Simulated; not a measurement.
**Cost against accuracy in the optics of MgBr2 (model structure)**

Aim: to see which settings the spectrum of MgBr2 (model structure) depends on, and what each costs. The cell was made here by substitution or stacking, whether or not such a phase is known.

Main program and level: unnamed code; DFT, PBE, plane-wave PAW, default files, scalar-relativistic, independent-particle optical response without local fields.

## Step 1: The starting structure

The cell holds 3 atoms: 2 Br and 1 Mg. Cell: a = 3.802 Å, b = 3.802 Å, c = 30.118 Å, α = 90.0°, β = 90.0°, γ = 120.0°. All I replaced by Br in a single layer of MgI2. Vacuum lies along c. The height across the vacuum is the one that the program set for its solve, not the one typed.

## Step 2: Relaxation

Spectra hang on bond lengths, so the cell is first brought to its minimum.

This step: DFT, PBE, plane-wave PAW, default files, scalar-relativistic, relaxation.

Contents of input.yaml:

```yaml
crystal:
  lattice:
    - [3.80208115, 0.0, 0.0]
    - [-1.90104057, 3.29269886, 0.0]
    - [0.0, 0.0, 19.44]
  atoms:
    - { symbol: Br, position: [0.0, 0.0, 0.58125559] }
    - { symbol: Br, position: [0.66666667, 0.33333333, 0.41874441] }
    - { symbol: Mg, position: [0.33333333, 0.66666667, 0.5] }
  periodic: [true, true, false]
kpoints:
  mp_grid: { grid: [8, 8, 1] }
scf:
  occupations: { method: fermi_dirac, width: 0.05 }
hamiltonian:
  xc: pbe
  pseudopotentials: { kind: paw }
output:
  forces: true
  stress: true
relax:
  f_tol: 0.02
  max_steps: 50
  cell: {}
```

Command:

```
$ dft run input.yaml --threads 4 --pin off --max-ram 8192MiB --backend cpu --events-out ev --progress --plain --runs-dir out
```

Numbers of over 12 decimals in the logs are rounded to 6 here.

Output:

```text
[...]
F+E_penalty+E_count = -7494.68651295 eV   max|allowed force component| = 2.062e-3 eV/Å   (the final SCF, on the basis selected at the relaxed cell)
  cell:  # Å, volume = 392.9363 Å³
    - [3.881321, -2.946914735852809e-9, 0]
    - [-1.940661, 3.361323, 0]
    - [0, 0, 30.118435]
  atoms:
    - { symbol: Br, position: [-1.6100783345690293e-18, -8.050391667551699e-19, 0.372794] }
    - { symbol: Br, position: [0.666667, 0.333333, 0.272658] }
    - { symbol: Mg, position: [0.333333, 0.666667, 0.322726] }
[key lines of the parts left out:]
SCF converged after 6 iterations
Free energy (F): -7494.686513 eV
Fermi energy:    -4.992889 eV
P = ½ c Tr σ = 0.0052 N/m
```

Wall time 4.7 s (4 threads of Intel Xeon Platinum 8559C (Emerald Rapids), shared host); peak memory 0.64 GiB.

With the open boundary the program solves in a cell lengthened to 30.1 Å along the normal; volumes below are of that cell.

Relaxation path:

```
step  energy less that of the first step (eV)  largest force component (eV/Å)  volume (Å³)
   1                                   0.0000                          0.2526       377.06
   2                                  -0.0089                          0.3206       389.44
   3                                  -0.0245                          0.0413       387.46
   4                                  -0.0259                          0.0106       389.73
   5                                  -0.0266                          0.0020       392.94
  6*                                  -0.0267                          0.0021       392.94
```

Relaxation steps marked * repeat the geometry before them on a plane-wave basis chosen anew for their cell, so energy and pressure can jump there.

Forces are held to the 12 operations that the run works with; a distortion that breaks them can't arise in this run.

```
cell as run  before  after  change
      a (Å)   3.802  3.881  +2.1 %
      b (Å)   3.802  3.881  +2.1 %
```

The atoms that moved most (Å, along periodic axes as changes of fractional coordinates times the final cell, across vacuum about the mean position):

```
atom     dx     dy      dz  length
 Br2  0.000  0.000   0.072   0.072
 Br1  0.000  0.000  -0.072   0.072
```

Final coordinates:

```xyz
3
Lattice="3.8813 0.0000 0.0000 -1.9407 3.3613 0.0000 0.0000 0.0000 30.1184" Properties=species:S:1:pos:R:3
Br    0.0000    0.0000   11.2280
Br    1.9407    1.1204    8.2120
Mg    0.0000    2.2409    9.7200
```

The relaxation ends with a largest force component of 0.0021 eV/Å.

## Step 3: Spectrum

The spectrum is a sum over vertical transitions between filled and empty bands at the fixed density, so many empty bands are needed.

This step: DFT, PBE, plane-wave PAW, default files, scalar-relativistic, independent-particle optical response without local fields.

Contents of input.yaml:

```yaml
crystal:
  lattice:
    - [3.8813211263, -2.9e-09, 0.0]
    - [-1.9406605606, 3.3613226971, 0.0]
    - [0.0, 0.0, 18.02]
  atoms:
    - { symbol: Br, position: [0.0, 0.0, 0.5836837474] }
    - { symbol: Br, position: [0.6666666667, 0.3333333333, 0.4163162526] }
    - { symbol: Mg, position: [0.3333333333, 0.6666666667, 0.5] }
kpoints:
  mp_grid: { grid: [8, 8, 1] }
scf:
  occupations: { method: fixed }
hamiltonian:
  xc: pbe
  pseudopotentials: { kind: paw }
output:
  optics:
    e_range: [0, 12]
    de: 0.05
    sigma: 0.15
    nscf_kmesh: { grid: [15, 15, 1] }
    bands: { spectra_wanted_up_to: 12 }
```

Output:

```text
[...]
Crystal: 3 atoms, lattice volume = 235.096 Å³
Basis set: ecut = 420 eV, 4645 PW (Γ)
Bands: 16, of which v1, the nominal top of the filled ones, is band 12 counted from 1 (11 counted from 0)
[...]
k-points: 10 of 64
[...]
SCF 1 converged in 7 iterations: F = -7494.686547 eV  dr2 = 9.08e-12
[...]
SCF converged after 7 iterations
Free energy (F): -7494.686547 eV
[...]
Fermi energy:    -4.046526 eV
[...]
(head of the table of spectra)
# eps_inf(xx yy zz) = 1.990952 1.990952 1.897663
# eps_inf_bands = all
# eps_inf_summed_bands(xx yy zz) = 1.967480 1.967480 1.874498
# eps_inf_completed(xx yy zz) = 1.990952 1.990952 1.897663
# k_sum = mesh_cells
# eps2_relative_error = 0.0006
# eps_inf_relative_error = 0.0042
# f_sum_n_eff(xx yy zz) = 14.157927 14.157927 14.165090 of n_electrons = 24.000000
# f_sum_n_eff_momentum_only(xx yy zz) = 13.956836 13.956836 14.012076
# n_bands = 41
# n_bands_set_by = photon_energy
# valid_up_to_ev = 17.284530
# evaluated_top_ev = 94.900000
# all_electron_strengths = true
# band_completion = completed
# lanczos_steps = 9
# wanted_up_to_ev = 12.000000
# change_inside_cells = 0.0008 (estimated)
```

It took 8.2 s on 4 threads; peak memory 1.1 GiB; 30 s of CPU time.

This step gave:

- static polarisability along x: 1.421 Å
- onset (0.5 % absorbance, or the direct gap if higher): 4.767 eV
- strongest absorbance peak: 9.901 eV
- peak absorbance: 18.83 %
- least direct gap on the mesh: 4.767 eV
- bands summed: 41
- spectra valid up to: 17.28 eV
- program's estimate of the k-sum error in Im epsilon: 0.06 %
- electrons in the f-sum: 14.16

The absorbance of the free sheet, E ∥ x or y by photon energy; read off at these points:

```
photon energy (eV)  absorbance of the free sheet, E ∥ x or y (%)
             4.250                                             0
             4.500                                        0.0147
             4.750                                          1.11
             5.000                                          2.40
             5.250                                          2.34
             5.500                                          2.35
             5.750                                          2.42
             6.000                                          2.89
             6.250                                          3.99
             6.500                                          9.43
             6.750                                          14.9
             7.000                                          15.4
             7.200                                          17.7
             7.250                                          17.4
             7.500                                          13.5
             7.750                                          10.7
             8.000                                          12.6
             8.100                                          13.2
             8.250                                          11.9
             8.500                                          14.5
             8.600                                          15.9
             8.750                                          14.1
             9.000                                          15.0
             9.150                                          16.4
             9.250                                          15.5
             9.500                                          14.0
             9.750                                          17.8
             9.900                                          18.8
            10.000                                          18.2
            10.250                                          13.9
            10.500                                          9.83
            10.750                                          7.65
            11.000                                          6.72
            11.250                                          6.16
            11.500                                          6.92
            11.750                                          7.22
            12.000                                          6.88
```

The most distinct maxima of the absorbance of the free sheet, E ∥ x or y lie at 7.20, 8.60, 9.15 and 9.90 eV, the highest at 9.9 eV. 

## Step 4: Biaxial strain, x +2.0 %, y +2.0 %

Deforming the cell changes overlaps and with them gaps and oscillator strengths.

Changes to input.yaml since step 3:

```diff
@@ -2,4 +2,4 @@
   lattice:
-    - [3.8813211263, -2.9e-09, 0.0]
-    - [-1.9406605606, 3.3613226971, 0.0]
+    - [3.9589475488, -3.0e-09, 0.0]
+    - [-1.9794737718, 3.428549151, 0.0]
     - [0.0, 0.0, 18.02]
```

Output:

```text
[...]
Crystal: 3 atoms, lattice volume = 244.594 Å³
Basis set: ecut = 420 eV, 4837 PW (Γ)
Bands: 16, of which v1, the nominal top of the filled ones, is band 12 counted from 1 (11 counted from 0)
[...]
k-points: 10 of 64
[...]
SCF 1 converged in 8 iterations: F = -7494.669376 eV  dr2 = 8.49e-13
[...]
SCF converged after 8 iterations
Free energy (F): -7494.669376 eV
[...]
Fermi energy:    -4.246677 eV
[...]
(head of the table of spectra)
# eps_inf(xx yy zz) = 1.977801 1.977801 1.878729
# eps_inf_bands = all
# eps_inf_summed_bands(xx yy zz) = 1.953874 1.953874 1.854531
# eps_inf_completed(xx yy zz) = 1.977801 1.977801 1.878729
# k_sum = mesh_cells
# eps2_relative_error = 0.0006
# eps_inf_relative_error = 0.0042
# f_sum_n_eff(xx yy zz) = 14.058122 14.058122 14.021390 of n_electrons = 24.000000
# f_sum_n_eff_momentum_only(xx yy zz) = 13.836867 13.836867 13.860503
# n_bands = 41
# n_bands_set_by = photon_energy
# valid_up_to_ev = 16.965045
# evaluated_top_ev = 94.600000
# all_electron_strengths = true
# band_completion = completed
# lanczos_steps = 9
# wanted_up_to_ev = 12.000000
# change_inside_cells = 0.0008 (estimated)
```

Wall time 8.3 s (4 threads); peak memory 1.1 GiB.

Read-outs, printed or worked out from the files:

* static polarisability along x: 1.402 Å
* onset (0.5 % absorbance, or the direct gap if higher): 4.615 eV
* strongest absorbance peak: 9.667 eV
* peak absorbance: 17.53 %
* least direct gap on the mesh: 4.615 eV
* spectra valid up to: 16.97 eV
* electrons in the f-sum: 14.06

The atoms keep their fractional positions in the strained cell; they aren't relaxed.

The absorbance of the free sheet has structure finer than the step of the table below, so its rows give means over 0.25 eV, whole bins alone (the curve runs from 0 to 12 eV). Peaks (eV: height): base run 7.200: 17.7, 8.600: 15.9, 9.150: 16.4, 9.900: 18.8; biaxial strain, x +2.0 %, y +2.0 % 6.550: 14.8, 7.150: 16.9, 9.650: 17.5.

The runs together. Absorbance of the free sheet against photon energy; means over each step:

```
photon energy (eV)  base run (%)  biaxial strain, x +2.0 %, y +2.0 % (%)
              4.00             0                                       0
              4.25        5.1e-5                                 0.00611
              4.50        0.0531                                   0.514
              4.75          1.14                                    2.16
              5.00          2.34                                    2.44
              5.25          2.35                                    2.43
              5.50          2.35                                    2.50
              5.75          2.44                                    2.87
              6.00          2.92                                    3.43
              6.25          4.21                                    6.34
              6.50          9.41                                    13.6
              6.75          14.6                                    12.5
              7.00          15.7                                    14.8
              7.25          16.9                                    15.6
              7.50          13.5                                    12.1
              7.75          11.0                                    11.5
              8.00          12.4                                    11.7
              8.25          12.1                                    10.7
              8.50          14.2                                    11.0
              8.75          14.4                                    13.7
              9.00          15.0                                    15.2
              9.25          15.4                                    14.9
              9.50          14.3                                    16.2
              9.75          17.5                                    17.0
             10.00          17.9                                    14.6
             10.25          13.9                                    12.4
             10.50          9.93                                    8.72
             10.75          7.71                                    6.52
             11.00          6.73                                    6.02
             11.25          6.24                                    6.07
             11.50          6.88                                    6.72
             11.75          7.22                                    7.28
```

The static polarisability goes from 1.42 to 1.40 Å, the least direct gap goes from 4.77 to 4.62 eV, the onset goes from 4.77 to 4.62 eV and the strongest peak goes from 9.90 to 9.67 eV, at about the same cost.

## Step 5: Line width, 0.3 eV

Only the lines' width or shape changes, not the transitions.

input.yaml, the sections that differ from step 4:

```yaml
crystal:
  lattice:
    - [3.8813211263, -2.9e-09, 0.0]
    - [-1.9406605606, 3.3613226971, 0.0]
    - [0.0, 0.0, 18.02]
  atoms:
    - { symbol: Br, position: [0.0, 0.0, 0.5836837474] }
    - { symbol: Br, position: [0.6666666667, 0.3333333333, 0.4163162526] }
    - { symbol: Mg, position: [0.3333333333, 0.6666666667, 0.5] }
output:
  optics:
    e_range: [0, 12]
    de: 0.05
    sigma: 0.3
    nscf_kmesh: { grid: [15, 15, 1] }
    bands: { spectra_wanted_up_to: 12 }
# kpoints, scf, hamiltonian: as in step 4
```

Output:

```text
[...]
Crystal: 3 atoms, lattice volume = 235.096 Å³
Basis set: ecut = 420 eV, 4645 PW (Γ)
Bands: 16, of which v1, the nominal top of the filled ones, is band 12 counted from 1 (11 counted from 0)
[...]
k-points: 10 of 64
[...]
SCF 1 converged in 7 iterations: F = -7494.686547 eV  dr2 = 9.08e-12
[...]
SCF converged after 7 iterations
Free energy (F): -7494.686547 eV
[...]
Fermi energy:    -4.046526 eV
[...]
(head of the table of spectra)
# eps_inf(xx yy zz) = 1.991484 1.991484 1.898189
# eps_inf_bands = all
# eps_inf_summed_bands(xx yy zz) = 1.971009 1.971009 1.877451
# eps_inf_completed(xx yy zz) = 1.991484 1.991484 1.898189
# k_sum = mesh_cells
# eps2_relative_error = 0.0056
# eps_inf_relative_error = 0.0043
# f_sum_n_eff(xx yy zz) = 14.394526 14.394526 14.368307 of n_electrons = 24.000000
# f_sum_n_eff_momentum_only(xx yy zz) = 14.177939 14.177939 14.206488
# n_bands = 43
# n_bands_set_by = photon_energy
# valid_up_to_ev = 17.407604
# evaluated_top_ev = 96.150000
# all_electron_strengths = true
# band_completion = completed
# lanczos_steps = 8
# wanted_up_to_ev = 12.000000
# change_inside_cells = 0.0005 (estimated)
```

The job ended after 8 s (4 threads; peak memory 0.98 GiB; 29 s of CPU time).

Read-outs, printed or worked out from the files:

| Quantity | Value |
| --- | --- |
| static polarisability along x | 1.422 Å |
| onset (0.5 % absorbance, or the direct gap if higher) | 4.767 eV |
| strongest absorbance peak | 9.885 eV |
| peak absorbance | 17.40 % |
| least direct gap on the mesh | 4.767 eV |
| bands summed | 43 |
| spectra valid up to | 17.41 eV |
| program's estimate of the k-sum error in Im epsilon | 0.56 % |
| electrons in the f-sum | 14.39 |

The runs together. Table of absorbance of the free sheet by photon energy; read off at these points:

```
photon energy (eV)  base run (%)  line width, 0.3 eV (%)
              4.00             0                  3.8e-4
              4.50        0.0147                   0.266
              5.00          2.40                    2.08
              5.50          2.35                    2.37
              6.00          2.89                    3.10
              6.50          9.43                    9.53
              7.00          15.4                    15.7
              7.15          17.4                    16.2
              7.20          17.7                    16.1
              7.50          13.5                    13.7
              8.00          12.6                    12.1
              8.10          13.2                    12.3
              8.50          14.5                    13.9
              8.60          15.9                    14.3
              9.00          15.0                    14.9
              9.15          16.4                    15.2
              9.50          14.0                    15.2
              9.90          18.8                    17.4
             10.00          18.2                    17.0
             10.50          9.83                    10.4
             11.00          6.72                    6.86
             11.50          6.92                    6.84
             12.00          6.88                    6.79
```

The static polarisability stays at 1.42 Å, the least direct gap stays at 4.77 eV, the onset stays at 4.77 eV and the strongest peak hardly moves (9.901 to 9.885 eV), at about the same cost.

## Step 6: Runs side by side

Times are for 4 threads of Intel Xeon Platinum 8559C (Emerald Rapids), shared host. The series side by side:

```
no.                                 run  static polarisability along x (Å)  onset (0.5 % absorbance, or the direct gap if higher) (eV)  strongest absorbance peak (eV)   time  memory (GiB)
  1                            spectrum                              1.421                                                       4.767                           9.901  8.2 s           1.1
  2  biaxial strain, x +2.0 %, y +2.0 %                              1.402                                                       4.615                           9.667  8.3 s           1.1
  3                  line width, 0.3 eV                              1.422                                                       4.767                           9.885    8 s          0.98
```

## Step 7: What came out

```
static polarisability along x                         : 1.42 Å
onset (0.5 % absorbance, or the direct gap if higher) : 4.77 eV
strongest absorbance peak                             : 9.90 eV
peak absorbance                                       : 18.8 %
```

What this shows: The static polarisability moves most in “biaxial strain, x +2.0 %, y +2.0 %” (-1 %). It changes by under 1 % in “line width, 0.3 eV”. Lines 0.15 eV wide carry a tail of absorption under the direct gap, past the threshold already at 4.67 eV. Excitons and phonon-assisted transitions are missing, and so are local fields; PBE gaps are as a rule too small, which pulls the onset down and the polarisability up. In the base run ε includes the program's bounded estimate of what the bands above those summed add. In the base run the cell is 18.0 Å high, and the in-plane polarisability is (ε − 1) times that height over 4π; a run in another cell uses its own height.

[Logs are printed without paths, hosts, clocks, repeated set-up lines and the standing remarks that a program may print on its own settings, such as how far it seeks lower states.]

[Hosts, paths, dates, database ids (printed as entryN), source tags and the programs' standing remarks are cut or masked in the printed files.]
